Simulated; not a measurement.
# InCo3N: which magnetic order is lowest

Does InCo3N prefer parallel or opposed moments?

Main program and level: unnamed code; LDA; plane-wave spin-polarised DFT, collinear, default PAW files, self-consistent single point.

This is a report of a sequence of runs, with most program output left out.

## 1. Starting point

The structure is cubic, space group Pm-3m (No. 221). The conventional cell has a = 3.827 Å, b = 3.827 Å, c = 3.827 Å, α = 90.00°, β = 90.00°, γ = 90.00°. Nearest to In lie 12 Co at 2.71 Å. Nearest to Co lie 2 N at 1.91 Å. Nearest to N lie 6 Co at 1.91 Å. Farther neighbours and most contacts between anions are not listed.

Structure file:

```cif
data_structure
_symmetry_space_group_name_H-M 'P 1'
_symmetry_Int_Tables_number 1
_cell_length_a 3.8271
_cell_length_b 3.8271
_cell_length_c 3.8271
_cell_angle_alpha 90.000
_cell_angle_beta 90.000
_cell_angle_gamma 90.000
_cell_volume 56.05
loop_
_atom_site_label
_atom_site_type_symbol
_atom_site_fract_x
_atom_site_fract_y
_atom_site_fract_z
_atom_site_occupancy
In1 In 0.00000 0.00000 0.00000 1
Co2 Co 0.50000 0.50000 0.00000 1
Co3 Co 0.50000 0.00000 0.50000 1
Co4 Co 0.00000 0.50000 0.50000 1
N5 N 0.50000 0.50000 0.50000 1
```

## 2. Order 1, typed as ferro +++

The first start has every moment pointing the same way.

File input.yaml:

```yaml
crystal:
  lattice:
    - [3.8271013967, 0.0, 0.0]
    - [0.0, 3.8271013967, 0.0]
    - [0.0, 0.0, 3.8271013967]
  atoms:
    - { symbol: In, position: [0.0, 0.0, 0.0] }
    - { symbol: Co, position: [0.5, 0.5, 0.0], spin: 2.0 }
    - { symbol: Co, position: [0.5, 0.0, 0.5], spin: 2.0 }
    - { symbol: Co, position: [0.0, 0.5, 0.5], spin: 2.0 }
    - { symbol: "N", position: [0.5, 0.5, 0.5] }
magnetization:
  spin_polarized: true
kpoints:
  mp_grid: { grid: [12, 12, 12] }
hamiltonian:
  xc: lda
scf:
  occupations: { method: fermi_dirac, width: 0.1 }
checkpoint:
  write: ground.run
  compress: false
  write_wavefunctions: false
  write_every: 100000
```

Run with:

```
$ dft run input.yaml --threads 4 --pin off --max-ram 8192MiB --backend cpu --events-out ev --progress --plain --runs-dir out
```

The job ended after 6.7 s (4 threads of Intel Xeon Platinum 8488C (Sapphire Rapids), shared host; peak memory 0.69 GiB; 24 s of CPU time).

Site moment by atom:

```tsv
atom	site moment (μB)
In1	-0.030
Co2	0.711
Co3	0.711
Co4	0.711
N5	0.071
```

The run ends ferromagnetic, with moments up to 0.711 μB.

## 3. Start 2: ferri ++−

Now an order with opposed moments, at the same cutoff and smearing.

Edit input.yaml of step 2 so:

```diff
@@ -9,3 +9,3 @@
     - { symbol: Co, position: [0.5, 0.0, 0.5], spin: 2.0 }
-    - { symbol: Co, position: [0.0, 0.5, 0.5], spin: 2.0 }
+    - { symbol: Co, position: [0.0, 0.5, 0.5], spin: -2.0 }
     - { symbol: "N", position: [0.5, 0.5, 0.5] }
```

It took 20 s on 4 threads; peak memory 1 GiB.

Site moment by atom:

```tsv
atom	site moment (μB)
In1	-0.030
Co2	0.711
Co3	0.711
Co4	0.711
N5	0.071
```

The run ends ferromagnetic, with moments up to 0.711 μB; some typed moments turned over.

## 4. Start 3: antiferro q=(0,0,1/2) +−+−+−

Wavevectors q are in fractions of the reciprocal vectors of the first cell as typed.

This order needs a doubled cell of 10 atoms.

input.yaml, the sections that differ from step 3:

```yaml
crystal:
  lattice:
    - [3.8271013967, 0.0, 0.0]
    - [0.0, 3.8271013967, 0.0]
    - [0.0, 0.0, 7.6542027934]
  atoms:
    - { symbol: In, position: [0.0, 0.0, 0.0] }
    - { symbol: In, position: [0.0, 0.0, 0.5] }
    - { symbol: Co, position: [0.5, 0.5, 0.0], spin: 2.0 }
    - { symbol: Co, position: [0.5, 0.5, 0.5], spin: -2.0 }
    - { symbol: Co, position: [0.5, 0.0, 0.25], spin: 2.0 }
    - { symbol: Co, position: [0.5, 0.0, 0.75], spin: -2.0 }
    - { symbol: Co, position: [0.0, 0.5, 0.25], spin: 2.0 }
    - { symbol: Co, position: [0.0, 0.5, 0.75], spin: -2.0 }
    - { symbol: "N", position: [0.5, 0.5, 0.25] }
    - { symbol: "N", position: [0.5, 0.5, 0.75] }
kpoints:
  mp_grid: { grid: [12, 12, 6] }
# magnetization, hamiltonian, scf, checkpoint: as in step 3
```

Elapsed: 5 min, on 4 threads; peak memory 4.6 GiB.

The run was cut off at the time limit after its SCF loop had closed; no result of it is taken.

## 5. Order 4, typed as antiferro q=(0,1/2,1/2) +−+−+−

This order needs a doubled cell of 10 atoms.

input.yaml, the sections that differ from step 4:

```yaml
crystal:
  lattice:
    - [3.8271013967, 0.0, 0.0]
    - [0.0, 7.6542027934, 0.0]
    - [0.0, 3.8271013967, 3.8271013967]
  atoms:
    - { symbol: In, position: [0.0, 0.0, 0.0] }
    - { symbol: In, position: [0.0, 0.5, 0.0] }
    - { symbol: Co, position: [0.5, 0.25, 0.0], spin: 2.0 }
    - { symbol: Co, position: [0.5, 0.75, 0.0], spin: -2.0 }
    - { symbol: Co, position: [0.5, 0.75, 0.5], spin: 2.0 }
    - { symbol: Co, position: [0.5, 0.25, 0.5], spin: -2.0 }
    - { symbol: Co, position: [0.0, 0.0, 0.5], spin: 2.0 }
    - { symbol: Co, position: [0.0, 0.5, 0.5], spin: -2.0 }
    - { symbol: "N", position: [0.5, 0.0, 0.5] }
    - { symbol: "N", position: [0.5, 0.5, 0.5] }
kpoints:
  mp_grid: { grid: [12, 6, 12] }
# magnetization, hamiltonian, scf, checkpoint: as in step 4
```

Elapsed: 4.9 min, on 4 threads; peak memory 3.5 GiB.

The run was cut off at the time limit after its SCF loop had closed; no result of it is taken.

The program's message: “Error: SIGTERM received: cancelled ahead of the end of the searches for a lower state and the checks behind the self-consistent cycle: the result that stood is reported, with what was made of it, and …”

## 6. Order 5, typed as antiferro q=(0,0,1/2) +−+−−+

The density is converged from the given moments; the state reached depends on that start.

This order needs a doubled cell of 10 atoms.

input.yaml, the sections that differ from step 5:

```yaml
crystal:
  lattice:
    - [3.8271013967, 0.0, 0.0]
    - [0.0, 3.8271013967, 0.0]
    - [0.0, 0.0, 7.6542027934]
  atoms:
    - { symbol: In, position: [0.0, 0.0, 0.0] }
    - { symbol: In, position: [0.0, 0.0, 0.5] }
    - { symbol: Co, position: [0.5, 0.5, 0.0], spin: 2.0 }
    - { symbol: Co, position: [0.5, 0.5, 0.5], spin: -2.0 }
    - { symbol: Co, position: [0.5, 0.0, 0.25], spin: 2.0 }
    - { symbol: Co, position: [0.5, 0.0, 0.75], spin: -2.0 }
    - { symbol: Co, position: [0.0, 0.5, 0.25], spin: -2.0 }
    - { symbol: Co, position: [0.0, 0.5, 0.75], spin: 2.0 }
    - { symbol: "N", position: [0.5, 0.5, 0.25] }
    - { symbol: "N", position: [0.5, 0.5, 0.75] }
kpoints:
  mp_grid: { grid: [12, 12, 6] }
# magnetization, hamiltonian, scf, checkpoint: as in step 5
```

Elapsed: 2.7 min, on 4 threads; peak memory 2.4 GiB; 10 min of CPU time.

The run ends non-magnetic by the rule used here (no moment over 0.15 μB; the largest is 0.000), 9.55 meV an atom above the first run in free energy.

## 7. The states side by side

Lowest of the starts tried; no proof of the ground state; «order kept» is no where a typed moment turned over or fell under 0.15 μB. Ranking, by row:

```tsv
typed order	final state	order kept	energy over the lowest (meV an atom)	energy (meV a magnetic atom)	largest moment (μB)	net moment (μB a cell)	atoms
ferro +++	ferromagnetic	yes	0	0	0.711	2.242	5
ferri ++-	ferromagnetic	no	0	0	0.711	2.242	5
antiferro q=(0,0,1/2) +-+--+	non-magnetic	no	9.554	15.92	0	0	10
```

## 8. What came out

| Quantity | Value |
| --- | --- |
| lowest state found | ferromagnetic (typed ferro +++) |
| largest site moment in that state | 0.711 μB |
| net moment a cell in that state | 2.24 μB |
| next state | non-magnetic, 15.9 meV a magnetic atom higher |

**Reading.** Of the runs that finished, the ferromagnetic state from the start «ferro +++» lies lowest, with moments up to 0.711 μB, 16 meV a magnetic atom below the next, a non-magnetic state. That difference is the free energy gained by forming the moments at this smearing; at zero width it is larger. 2 of 3 starts lost or turned typed moments, so their energies belong to the state reached, not the one typed. Not in the ranking, since the run did not finish: «antiferro q=(0,0,1/2) +−+−+−» and «antiferro q=(0,1/2,1/2) +−+−+−». These are free energies at a smearing of 0.1 eV; extrapolated to zero width the step to the next state is 27.1 meV a magnetic atom.

**Limits.** Only free energies at a smearing of 0.1 eV are compared; with states at the Fermi level the differences shift at zero width. Only 2 distinct collinear end states were compared; further patterns, canted and longer-period orders are not in the ranking. The cell is a computed entry of a database, at its computed volume; whether it is the phase that this substance takes at low temperature was not checked, so the results belong to this structure alone.

[Logs and program files are shortened in this print: banners, set-up blocks, solver, clock and traceback lines can be left out without a mark of their own.]

[Logs are printed without paths, hosts, clocks, repeated set-up lines and the standing remarks that a program may print on its own settings, such as how far it seeks lower states.]

[Hosts, paths, dates, database ids (printed as entryN), source tags and the programs' standing remarks are cut or masked in the printed files.]

[Where a cell is said to come from a database of computed structures, the database is the Materials Project.]
